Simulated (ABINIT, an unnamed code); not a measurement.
# Quasiparticle gap of Sr2MgWO6 (Fm-3m) in ABINIT, part 2 of 2

How does a plane-wave GW calculation on Sr2MgWO6 (Fm-3m) run from the first input to the gap?

ABINIT 10.8.3; LDA and many-body steps on it, plane waves. Known limits of the many-body steps: not at the basis limit; no spin-orbit coupling; coarse k mesh.

So far. Step 2 (Ground state): The gap is indirect, with the least direct gap 0.08 eV higher. Step 3 (Empty states on the mesh, 2×2×2 mesh, 274 bands): On this mesh the gap is 2.654 eV.

## (4) Screening, 2×2×2 mesh, 250 bands, screening to 176.9 eV

The RPA dielectric matrix is built and inverted for each q.

This step: RPA screening on LDA, plane waves, norm-conserving pseudopotentials.

Input file run.abi:

```
acell 3*1.0 Angstrom
rprim 
  0.000000000000 4.014636000000 4.014636000000
  4.014636000000 0.000000000000 4.014636000000
  4.014636000000 4.014636000000 0.000000000000
ntypat 4
znucl 38 12 74 8
natom 10
typat 1 1 2 3 4 4 4 4 4 4
xred 
  0.250000000000 0.250000000000 0.250000000000
  0.750000000000 0.750000000000 0.750000000000
  0.500000000000 0.500000000000 0.500000000000
  0.000000000000 -0.000000000000 0.000000000000
  0.757321000000 0.242679000000 0.757321000000
  0.242679000000 0.242679000000 0.757321000000
  0.757321000000 0.757321000000 0.242679000000
  0.757321000000 0.242679000000 0.242679000000
  0.242679000000 0.757321000000 0.242679000000
  0.242679000000 0.757321000000 0.757321000000
pp_dirpath "pseudos"
pseudos "Sr.upf, Mg.upf, W.upf, O.upf"
ecut 38
ngkpt 2 2 2
nshiftk 1
shiftk 0 0 0
kptopt 1
chksymbreak 0
istwfk *1
occopt 1
irdwfk 1
optdriver 3
nband 250
ecuteps 6.5
inclvkb 2
awtr 1
symchi 1
indata_prefix "in"
outdata_prefix "out"
tmpdata_prefix "tmp"
```

Run with:

```sh
$ OMP_NUM_THREADS=1 mpirun -n 4 abinit run.abi > log
```

Numbers of over 12 decimals in the logs are rounded to 6 here.

Log:

```text
.Version 10.8.3 of ABINIT. v10.8.2 released Aug 2026.

 Symmetries : space group Fm -3 m (#225); Bravais cF (face-center cubic)
[... echo of the input left out ...]
== DATASET  1 ==================================================================
-   mpi_nproc: 4, omp_nthreads: 1 (-1 if OMP is not activated)

--- !DatasetInfo
iteration_state: {dtset: 1, }
dimensions: {natom: 10, nkpt: 3, mband: 250, nsppol: 1, nspinor: 1, nspden: 1, mpw: 9841, }
cutoff_energies: {ecut:  38.0, pawecutdg:  -1.0, }
electrons: {nelect:   8.00000000E+01, charge:   0.00000000E+00, occopt:   1.00000000E+00, tsmear:   1.00000000E-02, }

 SCREENING: Calculation of the susceptibility and dielectric matrices

 Based on a program developped by R.W. Godby, V. Olevano, G. Onida, and L. Reining.
 Incorporated in ABINIT by V. Olevano, G.-M. Rignanese, and M. Torrent.
.Using double precision arithmetic ; gwpc =  8

[... cell and pseudopotentials left out ...]
--------------------------------------------------------------------------------

 ==== K-mesh for the wavefunctions ====
 Number of points in the irreducible wedge :     3
[... list of points left out ...]
 Together with 48 symmetry operations and time-reversal symmetry
 yields     8 points in the full Brillouin Zone.

 ==== Q-mesh for the screening function ====
 Number of points in the irreducible wedge :     3
[... list of points left out ...]
 Together with 48 symmetry operations and time-reversal symmetry
 yields     8 points in the full Brillouin Zone.

 setmesh: FFT mesh size selected  =    45x   45x   45
          total number of points  =        91125

 vcoul_init : cutoff-mode = AUXILIARY_FUNCTION
 q-points for optical limit:   1
     1)      0.000010    0.000020    0.000030

- screening: taking advantage of time-reversal symmetry
- Maximum band index for partially occupied states nbvw = 40
- Remaining bands to be divided among processors   nbcw = 210
- Number of bands treated by each node ~52

 Number of electrons calculated from density =   80.0000; Expected =   80.0000
 average of density, n =  0.091606
 r_s =    1.3761
 omega_plasma =   29.1956 [eV]

 calculating chi0 at frequencies [eV] :
  1    0.000000E+00    0.000000E+00
  2    0.000000E+00    2.919564E+01

--------------------------------------------------------------------------------
  q-point number  1        q = ( 0.000000, 0.000000, 0.000000) [r.l.u.]
--------------------------------------------------------------------------------
[... chi0 elements left out ...]
 For q-point:  0.000010 0.000020 0.000030
  dielectric constant =   5.1294
  dielectric constant without local fields =   6.2900

  Average fulfillment of the sum rule on Im[epsilon] for q-point    1 :     66.90  [%]
[... wings left out ...]
  q-point number  2        q = ( 0.500000, 0.000000, 0.000000) [r.l.u.]
--------------------------------------------------------------------------------
[... chi0 elements left out ...]
  Average fulfillment of the sum rule on Im[epsilon] for q-point    2 :     71.43  [%]

 [... 1 further q-points ...]
```

Hardware: 4 MPI ranks of Arm Neoverse N1, shared host.

Numbers from this step:

```yaml
eps_infinity_with_local_fields_on_this_mesh_along_the_program_s_q_direction: 5.129
the_same_without_local_fields: 6.29
plasma_frequency: 29.20 eV
plane_waves_in_the_screening_matrix: 701
```

Local fields lower ε∞ by 18 %. On a Γ-centred mesh this coarse the value itself is usually too large, while a short band sum pulls it down.

## (5) Self-energy, 2×2×2 mesh, 250 bands, screening to 176.9 eV

The self-energy is evaluated for the states that the input lists, and the levels follow from it, in one-shot runs by the linearised quasiparticle equation.

This step: G0W0 on LDA, plane waves, norm-conserving pseudopotentials.

run.abi: that of step 4 with these lines changed.

```diff
@@ -31,8 +31,17 @@
 irdwfk 1
-optdriver 3
+optdriver 4
 nband 250
+gwcalctyp 0
+ecutsigx 38
+symsigma 1
+nkptgw 2
+kptgw 
+  0.0000000000 0.0000000000 0.0000000000
+  0.5000000000 0.5000000000 0.0000000000
+bdgw 
+  38 43
+  38 43
 ecuteps 6.5
-inclvkb 2
-awtr 1
-symchi 1
+irdscr 1
+ppmodel 1
 indata_prefix "in"
```

Log:

```text
.Version 10.8.3 of ABINIT. v10.8.2 released Aug 2026.

 Symmetries : space group Fm -3 m (#225); Bravais cF (face-center cubic)
[... echo of the input left out ...]
== DATASET  1 ==================================================================
-   mpi_nproc: 4, omp_nthreads: 1 (-1 if OMP is not activated)

--- !DatasetInfo
iteration_state: {dtset: 1, }
dimensions: {natom: 10, nkpt: 3, mband: 250, nsppol: 1, nspinor: 1, nspden: 1, mpw: 9841, }
cutoff_energies: {ecut:  38.0, pawecutdg:  -1.0, }
electrons: {nelect:   8.00000000E+01, charge:   0.00000000E+00, occopt:   1.00000000E+00, tsmear:   1.00000000E-02, }

 SIGMA: Calculation of the GW corrections

 Based on a program developped by R.W. Godby, V. Olevano, G. Onida, and L. Reining.
 Incorporated in ABINIT by V. Olevano, G.-M. Rignanese, and M. Torrent.
.Using double precision arithmetic ; gwpc =  8

[... cell and pseudopotentials left out ...]
--------------------------------------------------------------------------------

 ==== K-mesh for the wavefunctions ====
 Number of points in the irreducible wedge :     3
[... list of points left out ...]
 Together with 48 symmetry operations and time-reversal symmetry
 yields     8 points in the full Brillouin Zone.

 ==== Q-mesh for screening function ====
 Number of points in the irreducible wedge :     3
[... list of points left out ...]
 Together with 48 symmetry operations and time-reversal symmetry
 yields     8 points in the full Brillouin Zone.

 vcoul_init : cutoff-mode = AUXILIARY_FUNCTION
 q-points for optical limit:   1
     1)      0.000010    0.000020    0.000030
 setmesh: FFT mesh size selected  =    60x   60x   60
          total number of points  =       216000

 Number of electrons calculated from density =   80.0000; Expected =   80.0000
 average of density, n =  0.091606
 r_s =    1.3761
 omega_plasma =   29.1956 [eV]

 === KS Band Gaps ===
  >>>> For spin  1
   Minimum direct gap =   2.7313 [eV], located at k-point      :   0.5000  0.5000  0.0000
   Fundamental gap    =   2.6540 [eV], Top of valence bands at :   0.0000  0.0000  0.0000
                                       Bottom of conduction at :   0.5000  0.5000  0.0000
 SIGMA fundamental parameters:
 PLASMON POLE MODEL  1
 number of plane-waves for SigmaX                 9841
 number of plane-waves for SigmaC and W            701
 number of plane-waves for wavefunctions          9841
 number of bands                                   250
 number of independent spin polarizations            1
 number of spinorial components                      1
 number of k-points in IBZ                           3
 number of q-points in IBZ                           3
 number of symmetry operations                      48
 number of k-points in BZ                            8
 number of q-points in BZ                            8
 number of frequencies for dSigma/dE                 9
 frequency step for dSigma/dE [eV]                0.25
 number of omega for Sigma on real axis              0
 max omega for Sigma on real axis  [eV]           0.00
 zcut for avoiding poles [eV]                     0.10

 EPSILON^-1 parameters (SCR file):
 dimension of the eps^-1 matrix on file            701
 dimension of the eps^-1 matrix used               701
 number of plane-waves for wavefunctions          9841
 number of bands                                   250
 number of q-points in IBZ                           3
 number of frequencies                               2
 number of real frequencies                          1
 number of imag frequencies                          1

 matrix elements of self-energy operator (all in [eV])

 Perturbative Calculation

--- !SelfEnergy_ee
iteration_state: {dtset: 1, }
kpoint     : [   0.000,    0.000,    0.000, ]
spin       : 1
KS_gap     :    2.764
QP_gap     :    4.587
Delta_QP_KS:    1.823
data: !SigmaeeData |
     Band     E0 <VxcDFT>   SigX SigC(E0)      Z dSigC/dE  Sig(E)    E-E0       E
       38   6.020 -19.791 -24.489   4.566   0.776  -0.288 -19.894  -0.103   5.917
       39   6.020 -19.791 -24.489   4.566   0.776  -0.288 -19.894  -0.103   5.917
       40   6.020 -19.791 -24.489   4.566   0.776  -0.288 -19.894  -0.103   5.917
       41   8.783 -16.866 -11.368  -3.393   0.817  -0.224 -15.146   1.720  10.503
       42   8.783 -16.866 -11.368  -3.393   0.817  -0.224 -15.146   1.720  10.503
       43   8.783 -16.866 -11.368  -3.393   0.817  -0.224 -15.146   1.720  10.503

--- !SelfEnergy_ee
iteration_state: {dtset: 1, }
kpoint     : [   0.500,    0.500,    0.000, ]
spin       : 1
KS_gap     :    2.731
QP_gap     :    4.578
Delta_QP_KS:    1.847
data: !SigmaeeData |
     Band     E0 <VxcDFT>   SigX SigC(E0)      Z dSigC/dE  Sig(E)    E-E0       E
       38   5.193 -19.502 -24.287   4.536   0.782  -0.280 -19.697  -0.195   4.999
       39   5.193 -19.502 -24.287   4.536   0.782  -0.280 -19.697  -0.195   4.999
       40   5.942 -19.615 -24.266   4.514   0.777  -0.287 -19.721  -0.106   5.836
       41   8.674 -16.558 -10.737  -3.698   0.820  -0.219 -14.817   1.740  10.414
       42   9.836 -18.958 -13.352  -3.272   0.800  -0.249 -17.090   1.868  11.703
       43   9.836 -18.958 -13.352  -3.272   0.800  -0.249 -17.090   1.868  11.703

== END DATASET(S) ==============================================================
================================================================================

 -outvars: echo values of variables after computation  --------
           etotal      0.0000000000E+00
            nband         250
             nkpt           3
          spgroup         225
 [... the other variables as echoed above ...]

 Calculation completed.
```

This step gave:

```yaml
g0w0_gap_on_the_points_computed: 4.497 eV
starting_gap_on_the_mesh: 2.654 eV
k_of_the_valence_top: 0, 0, 0
k_of_the_conduction_bottom: 0.5, 0.5, 0
z_at_the_valence_top: 0.776
z_at_the_conduction_bottom: 0.82
least_direct_g0w0_gap_on_the_computed_points: 4.578 eV
```

The gap on the mesh goes from 2.65 eV to 4.50 eV, a correction of +1.84 eV.

Limits: finite bands, cutoff and mesh; no spin-orbit coupling; coarse k mesh. v1 is the top filled band, c1 the lowest empty one. Levels before and after the correction, in eV, zero at the valence-band top of each column:

```csv
,conduction bottom,valence top
Kohn-Sham,2.65,0.00
G0W0,4.50,0.00
```

|  | level | energy (eV) |
| --- | --- | --- |
| Kohn-Sham | Γ v3-v1 | 0.000 |
| Kohn-Sham | Γ c1-c3 | 2.764 |
| Kohn-Sham | (0.5 0.5 0) v3-v2 | -0.826 |
| Kohn-Sham | (0.5 0.5 0) v1 | -0.077 |
| Kohn-Sham | (0.5 0.5 0) c1 | 2.654 |
| Kohn-Sham | (0.5 0.5 0) c2-c3 | 3.816 |
| G0W0 | Γ v3-v1 | 0.000 |
| G0W0 | Γ c1-c3 | 4.586 |
| G0W0 | (0.5 0.5 0) v3-v2 | -0.918 |
| G0W0 | (0.5 0.5 0) v1 | -0.081 |
| G0W0 | (0.5 0.5 0) c1 | 4.497 |
| G0W0 | (0.5 0.5 0) c2-c3 | 5.786 |

## (7) What came out

| Property | Result |
| --- | --- |
| LDA gap | 2.65 eV, indirect |
| G0W0 gap on the mesh | 4.50 eV |
| GW settings | 2×2×2 mesh, 250 bands, screening to 176.9 eV, Godby-Needs plasmon pole |
| known limits | not at the basis limit; no spin-orbit coupling; coarse k mesh |

In words: G0W0 moves the gap on the mesh from 2.65 eV to 4.50 eV (+1.84 eV), with Z of 0.78 and 0.82 at the edges. Local fields lower the RPA ε∞ on this mesh from 6.29 to 5.13; a Γ-centred mesh this coarse tends to raise both, most where the direct gap is narrow, while a short band sum lowers them. Only 2 of the mesh's irreducible points were corrected, so a valley elsewhere could overtake. Bands and cutoff are finite, so the gap is not at the basis limit. The miss can reach some tenths of an eV and take either sign; the mesh is an error of its own. In the G0W0 run levels were corrected at 2 k points alone, so a gap called «on the mesh» is the least over those, and an edge elsewhere would be missed. The 2×2×2 mesh is coarse for this cell, which bears on the long-range parts of exchange and screening. The many-body steps are scalar-relativistic: spin-orbit coupling is not in them.

[Paths, hosts, dates, memory and timing lines, banners, echoed tables and standing remarks are left out of the program output.]

[Logs are printed without paths, hosts, clocks, repeated set-up lines and the standing remarks that a program may print on its own settings, such as how far it seeks lower states.]

[Runs of the session that timed out or met a known fault of the program may be left out.]

[Hosts, paths, dates, database ids (printed as entryN), source tags and the programs' standing remarks are cut or masked in the printed files.]

[G0W0 gaps are taken among the corrected bands and points alone; a level outside them can change the order at an edge.]

[Where the unnamed code stands beside ABINIT at settings called matched, ABINIT's density can come from a denser mesh and the files from another edition; pairs whose starting gaps differed by over 0.03 eV were left out, so agreement reads better than it is.]
